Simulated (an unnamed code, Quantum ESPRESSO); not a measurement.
# K2Te (Fm-3m): third-order response

Wanted: vibrational spectra of K2Te (Fm-3m) from linear and non-linear response.

Main program and level: Quantum ESPRESSO 8.0 development, patched; DFT LDA, scalar-relativistic, plane waves, PseudoDojo norm-conserving pseudopotentials.

This is a report of a sequence of runs, with most program output left out.

The database entry behind the starting cell differs from later determinations by our own check (0.1 to 0.3 % short, probably kX units), so it need not match the best structure at ambient conditions.

## (1) Starting point

Symmetry: Fm-3m, No. 225, cubic system. The conventional cell has a = 8.152 Å, b = 8.152 Å, c = 8.152 Å, α = 90.00°, β = 90.00°, γ = 90.00°. K has 4 Te at 3.53 Å nearest. Te has 8 K at 3.53 Å nearest. Farther neighbours and most contacts between anions are not listed.

Structure file:

```
CELL_PARAMETERS angstrom
-4.07600 0.00000 4.07600
0.00000 4.07600 4.07600
-4.07600 4.07600 0.00000
ATOMIC_POSITIONS crystal
K 0.75000 0.75000 0.75000
K 0.25000 0.25000 0.25000
Te 0.00000 0.00000 0.00000
```

## (2) A first look

A cheap run with smearing and empty bands tells whether the crystal has a gap, which decides between fixed occupations and smearing later on.

Input file probe.in:

```
&control
   calculation = 'scf'
   prefix = 'x'
   outdir = './tmp'
   pseudo_dir = './pseudo'
   tprnfor = .true.
   tstress = .true.
   verbosity = 'high'
/
&system
   ibrav = 2
   celldm(1) = 15.40504737
   nat = 3
   ntyp = 2
   ecutwfc = 82.0
   occupations = 'smearing'
   smearing = 'gaussian'
   degauss = 0.01
/
&electrons
   conv_thr = 1.0d-07
   mixing_beta = 0.7
   electron_maxstep = 100
/
ATOMIC_SPECIES
 K      39.0983  K.upf
 Te    127.6000  Te.upf
ATOMIC_POSITIONS crystal
 K      0.750000000   0.750000000   0.750000000
 K      0.250000000   0.250000000   0.250000000
 Te     0.000000000   0.000000000   0.000000000
K_POINTS automatic
 4 4 4 0 0 0
```

Command:

```console
OMP_NUM_THREADS=1 mpirun -n 4 pw.x -nk 4 -in probe.in > probe.out
```

Numbers from this step:

```yaml
volume_per_atom: 45.15 Å³
pressure: -1.187 GPa
gap_on_the_k_mesh: 1.961 eV
```

A gap of 2.0 eV opens on this mesh, so the crystal is taken as an insulator; the start stands at -1.2 GPa.

## (3) Relaxing the cell and atoms

The relaxation runs at a cutoff a fifth above that of the response, since stress converges more slowly with the basis than frequencies do. Forces and stress are brought to rest with tight thresholds.

Input file relax.in:

```
&control
   calculation = 'vc-relax'
   prefix = 'x'
   outdir = './tmp'
   pseudo_dir = './pseudo'
   tprnfor = .true.
   tstress = .true.
   forc_conv_thr = 2.0d-05
   etot_conv_thr = 1.0d-07
   nstep = 40
/
&system
   ibrav = 2
   celldm(1) = 15.40504737
   nat = 3
   ntyp = 2
   ecutwfc = 98
   occupations = 'fixed'
   nbnd = 19
/
&electrons
   conv_thr = 1.0d-11
   mixing_beta = 0.7
   electron_maxstep = 100
/
&ions
/
&cell
   press_conv_thr = 0.2
/
ATOMIC_SPECIES
 K      39.0983  K.upf
 Te    127.6000  Te.upf
ATOMIC_POSITIONS crystal
 K      0.750000000   0.750000000   0.750000000
 K      0.250000000   0.250000000   0.250000000
 Te     0.000000000   0.000000000   0.000000000
K_POINTS automatic
 6 6 6 0 0 0
```

Command:

```console
OMP_NUM_THREADS=1 mpirun -n 4 pw.x -nk 4 -in relax.in > relax.out
```

Step by step:

| step | energy less that of the first step (eV) | largest force (eV/Å) | pressure (GPa) | volume (Å³) |
| --- | --- | --- | --- | --- |
| 1 | 0.0000 | 0.0000 | -1.19 | 135.44 |
| 2 | -0.0059 | 0.0000 | -1.12 | 134.62 |
| 3 | -0.0140 | 0.0000 | -1.01 | 133.40 |
| 4 | -0.0245 | 0.0000 | -0.84 | 131.58 |
| 5 | -0.0363 | 0.0000 | -0.56 | 128.89 |
| 6 | -0.0443 | 0.0000 | -0.08 | 124.92 |
| 7 | -0.0445 | 0.0000 | 0.01 | 124.29 |
| 8 | -0.0445 | 0.0000 | 0.00 | 124.33 |
| 9 | -0.0440 | 0.0000 | 0.00 | 124.33 |

| conventional cell, symmetrised | before | after | change |
| --- | --- | --- | --- |
| a (Å) | 8.152 | 7.923 | -2.8 % |
| b (Å) | 8.152 | 7.923 | -2.8 % |
| c (Å) | 8.152 | 7.923 | -2.8 % |
| volume (Å³/atom) | 45.15 | 41.44 | -8.2 % |

Final coordinates:

```xyz
3
Lattice="-3.9614 0.0000 3.9614 0.0000 3.9614 3.9614 -3.9614 3.9614 0.0000" Properties=species:S:1:pos:R:3 pbc="T T T"
K    -5.9421    5.9421    5.9421
K    -1.9807    1.9807    1.9807
Te    0.0000    0.0000    0.0000
```

The last row of the table of steps is pw.x's closing run on a basis chosen anew for the final cell, so its energy can jump.

Read from the output:

| Property | Result |
| --- | --- |
| volume per atom | 41.44 Å³ |
| pressure | 0.002 GPa |
| gap on the k-mesh | 2.148 eV |

The volume changes by -8.2 % from the cell with which this run began.

## (4) Self-consistent run for the response

Perturbation theory inherits every error of the wavefunctions, so the threshold is set near the limit of the arithmetic. With a gap, occupations are fixed, which also allows the response to an electric field.

Input file scf.in:

```
&control
   calculation = 'scf'
   prefix = 'x'
   outdir = './tmp'
   pseudo_dir = './pseudo'
   tprnfor = .true.
   tstress = .true.
/
&system
   ibrav = 2
   celldm(1) = 14.97204603
   nat = 3
   ntyp = 2
   ecutwfc = 82.0
   occupations = 'fixed'
   nbnd = 19
/
&electrons
   conv_thr = 1.0d-12
   mixing_beta = 0.7
   electron_maxstep = 100
/
ATOMIC_SPECIES
 K      39.0983  K.upf
 Te    127.6000  Te.upf
ATOMIC_POSITIONS crystal
 K      0.750000000   0.750000000   0.750000000
 K      0.250000000   0.250000000   0.250000000
 Te     0.000000000   0.000000000   0.000000000
K_POINTS automatic
 6 6 6 0 0 0
```

Command:

```console
OMP_NUM_THREADS=1 mpirun -n 4 pw.x -nk 4 -in scf.in > scf.out
```

Numbers from this step:

```
pressure : 0.001 GPa
```

The cell stands at 0.001 GPa, close enough for phonons.

## (5) Zone-centre response

At q = 0 one unit cell holds all displacements; symmetry groups them into irreducible representations that are solved one by one. The response to a field gives ε∞ and the Born charges, which polar modes need. Third-order response adds the Raman tensors.

Input file ph.in:

```
phonons
&inputph
   prefix = 'x'
   outdir = './tmp'
   fildyn = 'g.dyn'
   tr2_ph = 1.0d-18
   epsil = .true.
   lraman = .true.
   elop = .true.
/
0.000000000000 0.000000000000 0.000000000000
```

Command:

```console
OMP_NUM_THREADS=1 mpirun -n 4 ph.x -nk 4 -in ph.in > ph.out
```

Numbers from this step:

- miss of the charge sum rule: 0.001180 e
- largest acoustic frequency at the zone centre before the sum rule: 2.76 cm⁻¹
- highest optical zone-centre mode (no LO-TO term): 117.6 cm⁻¹
- lowest optical zone-centre mode: 114.8 cm⁻¹
- mean high-frequency dielectric constant: 3.615
- largest Born charge in size (third of the trace): 1.859 e

Born charge (rows field, columns displacement), before the sum rule (e), principal values of the symmetric part by kind of site:

| atom | atoms with these values | low | middle | high | mean |
| --- | --- | --- | --- | --- | --- |
| K1 | 2 | 0.93 | 0.93 | 0.93 | 0.93 |
| Te3 | 1 | -1.86 | -1.86 | -1.86 | -1.86 |

In full for Te3:

```
-1.86  0.00  0.00
 0.00 -1.86  0.00
 0.00  0.00 -1.86
```

High-frequency dielectric tensor:

```
3.61 0.00 0.00
0.00 3.61 0.00
0.00 0.00 3.61
```

The acoustic modes at Γ come out as far as 2.8 cm⁻¹ from zero, where they should vanish, a small numerical error; the Born charges miss their sum rule by 0.0012 e, which is good.

## (6) Modes with the sum rule

A rigid shift of the crystal must cost nothing, but grids and finite bases break this; the acoustic sum rule is imposed before the matrix is diagonalised again. With Born charges the intensities follow, and the static dielectric tensor.

Input file dynmat.in:

```
&input
   fildyn = 'g.dyn'
   asr = 'simple'
   fileig = 'dynmat.eig'
   lperm = .true.
/
```

Command:

```console
dynmat.x -in dynmat.in > dynmat.out
```

Read from the output:

* mean static dielectric constant: 5.755

Unit eigenvectors of the mass-weighted matrix after the sum rule; no LO-TO term. The modes at Γ (shares of kinetic energy by element, %):

| mode | frequency (cm⁻¹) | K % | Te % |
| --- | --- | --- | --- |
| 1 | 0.0 | 38 | 62 |
| 2 | 0.0 | 38 | 62 |
| 3 | 0.0 | 38 | 62 |
| 4 | 114.8 | 62 | 38 |
| 5 | 114.8 | 62 | 38 |
| 6 | 114.8 | 62 | 38 |
| 7 | 117.6 | 100 | 0 |
| 8 | 117.6 | 100 | 0 |
| 9 | 117.6 | 100 | 0 |

Displacements in mode 6 (114.8 cm⁻¹), the largest set to 1:
```
K1   0.00  0.00 -1.00
K2   0.00  0.00 -1.00
Te3  0.00  0.00  0.61
```

Displacements in mode 8 (117.6 cm⁻¹), the largest set to 1:
```
K1   0.60  0.20  1.00
K2  -0.60 -0.20 -1.00
Te3  0.00  0.00  0.00
```

Degenerate modes summed, no LO-TO term. Lines of the infrared spectrum (strongest = 100):

| position (cm⁻¹) | lines merged | IR intensity, relative |
| --- | --- | --- |
| 115 | 3 | 100 |
| 118 | 3 | 0.0 |

Degenerate modes summed. Lines of the Raman spectrum (strongest = 100):

| position (cm⁻¹) | lines merged | Raman activity, relative |
| --- | --- | --- |
| 115 | 3 | 0.0 |
| 118 | 3 | 100 |

Static dielectric tensor (ions relaxed, fixed cell):

```
5.75 0.00 0.00
0.00 5.75 0.00
0.00 0.00 5.75
```

The rule moves no optical mode by more than 0.1 cm⁻¹.

## (7) Sum rules set otherwise: a sum rule for molecules or wires on a crystal

This rule also removes rotations, which suits wires and not a crystal; it is tried to see the harm.

Input file dynmat.in:

```
&input
   fildyn = 'g.dyn'
   asr = 'one-dim'
   fileig = 'dynmat.eig'
   lperm = .true.
/
```

Command:

```console
dynmat.x -in dynmat.in > dynmat.out
```

The program raised no error, yet the settings are not those of a careful run.

The fault: a sum rule for molecules or wires on a crystal; 1 optical mode is projected out to zero frequency, as if it were a rotation.

For a crystal the rule has to be 'simple' or 'crystal'.

Zone-centre frequencies as printed; negative means imaginary. Modes:

| mode | frequency (cm⁻¹) |
| --- | --- |
| 1 | 0 |
| 2 | 0 |
| 3 | 0 |
| 4 | 0 |
| 5 | 114.8 |
| 6 | 114.8 |
| 7 | 114.8 |
| 8 | 117.6 |
| 9 | 117.6 |

## (8) The LO-TO splitting (1 0 0)

A longitudinal polar mode sets up a macroscopic field that stiffens it; the term hangs on the direction from which q goes to zero.

Input file dynmat.in:

```
&input
   fildyn = 'g.dyn'
   asr = 'simple'
   fileig = 'dynmat.eig'
   q(1) = 1.0
   q(2) = 0.0
   q(3) = 0.0
/
```

Command:

```console
dynmat.x -in dynmat.in > dynmat.out
```

Read from the output:

* highest mode moved by the LO-TO term: 144.8 cm⁻¹

Zone-centre frequencies as printed; negative means imaginary. Modes:

| mode | frequency (cm⁻¹) |
| --- | --- |
| 1 | 0 |
| 2 | 0 |
| 3 | 0 |
| 4 | 114.8 |
| 5 | 114.8 |
| 6 | 117.6 |
| 7 | 117.6 |
| 8 | 117.6 |
| 9 | 144.8 |

The field moves one mode, from 115 to 145 cm⁻¹; the others stay.

## (9) Cross-check with the unnamed code

The same cell goes through another code at the same cutoff. The files are of one family, but the unnamed code's library holds files of its own making for some heavy elements, so those for Te may differ. Its k mesh is centred on Γ.

This step: DFT LDA, scalar-relativistic, plane waves, norm-conserving pseudopotentials of its library (PseudoDojo's, some remade) (unnamed code).

Input file input.yaml:

```yaml
crystal:
  lattice:
    - [-3.9614327789, 0.0, 3.9614327789]
    - [0.0, 3.9614327789, 3.9614327789]
    - [-3.9614327789, 3.9614327789, 0.0]
  atoms:
    - { symbol: K, position: [0.75, 0.75, 0.75] }
    - { symbol: K, position: [0.25, 0.25, 0.25] }
    - { symbol: Te, position: [0.0, 0.0, 0.0] }
kpoints:
  mp_grid: { grid: [6, 6, 6] }
hamiltonian:
  xc: lda
  pseudopotentials: { kind: nc, accuracy: standard }
scf:
  occupations: { method: fixed }
output:
  eigenvalues: true
basis:
  ecutwfc: 1115.667
phonons:
  method: dfpt
  dielectric: true
  rigid_motions: translations
  raman: true
```

Command:

```console
dft run input.yaml --threads 4 --pin off --max-ram 16384MiB --backend cpu --events-out ev --progress --plain --runs-dir out
```

The job ended after 5.5 min (4 threads; peak memory 3.2 GiB; 22 min of CPU time).

Read from the output:

| Quantity | Value |
| --- | --- |
| sum-rule residual before enforcement | 1.96e-4 eV/Å² |
| miss of the charge sum rule | 2.74e-4 e |
| estimated error of the dielectric tensor | 0.008727 |
| estimated error of the Born charges | 0.01734 e |
| lowest optical zone-centre mode | 114.7 cm⁻¹ |
| mean high-frequency dielectric constant | 3.612 |
| largest Born charge in size (third of the trace) | 1.858 e |
| mean static dielectric constant | 5.753 |

Transverse modes. Lines of the infrared spectrum (strongest = 100):

| position (cm⁻¹) | label | IR intensity ((D/Å)²/amu), degenerate modes summed, relative |
| --- | --- | --- |
| 115 | T1u | 100 |
| 118 | T2g | 0.0 |

Activity x (w_L - w)^4 (n + 1)/w, 532 nm, 300 K. Raman lines, with heights relative to the strongest:

| position (cm⁻¹) | label | Stokes intensity, strongest 100 |
| --- | --- | --- |
| 115 | T1u | 0.0 |
| 118 | T2g | 100 |

## (10) The two compared: QE PseudoDojo and the unnamed code, library NC

Worked out from the results:

* root-mean-square difference: 0.04 cm⁻¹
* largest difference: 0.04 cm⁻¹

Frequencies side by side, by row:

| q (reciprocal lattice) | mode | QE PseudoDojo (cm⁻¹) | unnamed code, library NC (cm⁻¹) |
| --- | --- | --- | --- |
| 0 0 0 | 1 | 0 | 0 |
| 0 0 0 | 2 | 0 | 0 |
| 0 0 0 | 3 | 0 | 0 |
| 0 0 0 | 4 | 114.8 | 114.7 |
| 0 0 0 | 5 | 114.8 | 114.7 |
| 0 0 0 | 6 | 114.8 | 114.7 |
| 0 0 0 | 7 | 117.6 | 117.6 |
| 0 0 0 | 8 | 117.6 | 117.6 |
| 0 0 0 | 9 | 117.6 | 117.6 |

The two runs side by side. Further quantities:

| quantity | QE PseudoDojo | unnamed code, library NC |
| --- | --- | --- |
| mean ε∞ | 3.615 | 3.612 |
| largest Born charge in size (e; the first before, the second after the charge sum rule) | 1.859 | 1.858 |
| summed IR intensity ((D/Å)²/amu) | 4.93 | 4.93 |
| summed Raman activity (Å⁴/amu) | 0.02 | 0.02 |

At the zone centre the largest difference (acoustic modes at Γ apart) is 0.03 % of the highest mode.

## (11) Outcome

```json
{
 "space group after relaxation": "Fm-3m",
 "volume per atom": "41.4 Å³",
 "gap on the k-mesh": "2.15 eV",
 "highest optical zone-centre mode (no LO-TO term)": "117.6 cm⁻¹",
 "lowest optical zone-centre mode": "114.8 cm⁻¹",
 "highest mode moved by the LO-TO term": "144.8 cm⁻¹",
 "mean high-frequency dielectric constant": "3.61",
 "largest Born charge in size (third of the trace)": "1.86 e",
 "mean static dielectric constant": "5.75",
 "imaginary optical modes at the zone centre (no q mesh in this session)": "none",
 "largest difference from the unnamed code, library NC": "0.04 cm⁻¹"
}
```

What this shows: The largest Raman activity of K2Te (Fm-3m) lies at 118 cm⁻¹ and the strongest infrared line at 115 cm⁻¹ (transverse modes). At the LDA level the optical modes of K2Te (Fm-3m) at the zone centre (no LO-TO term) run from 115 to 118 cm⁻¹. Along the directions run, the highest mode that the macroscopic field moves lies at 145 cm⁻¹. Lattice motion raises the mean dielectric constant from 3.615 to 5.755. The Raman intensities rest on static tensors of the transverse modes; green light lies near or above this gap, where resonance changes them. The Born charge of K is 0.9288 e against a formal charge of +1, close to the ionic value. Of the 6 optical modes, 3 are infrared active alone and 3 are Raman active alone; inversion symmetry keeps the two sets apart. QE PseudoDojo and the unnamed code, library NC agree to 0.04 cm⁻¹ (0.03 % of the highest mode compared) on all solved modes but the acoustic ones at Γ, without the LO-TO term. These are harmonic frequencies at zero temperature: anharmonic shifts and linewidths and thermal expansion are left out. Spin-orbit coupling is left out, which can matter for the heavy elements here. The total energies of the two programs lie far apart, so at least one potential file in the unnamed code's library differs from the published one read by the first program. The build is a development version in which the Raman tensors of release 7.5 are mended; dynmat.x leaves out the electro-optic term of LO lines.

[Host names and launcher messages were left out of these logs when they were recorded.]

[Logs are printed without paths, hosts, clocks, repeated set-up lines and the standing remarks that a program may print on its own settings, such as how far it seeks lower states.]

[Hosts, paths, dates, database ids (printed as entryN), source tags and the programs' standing remarks are cut or masked in the printed files.]
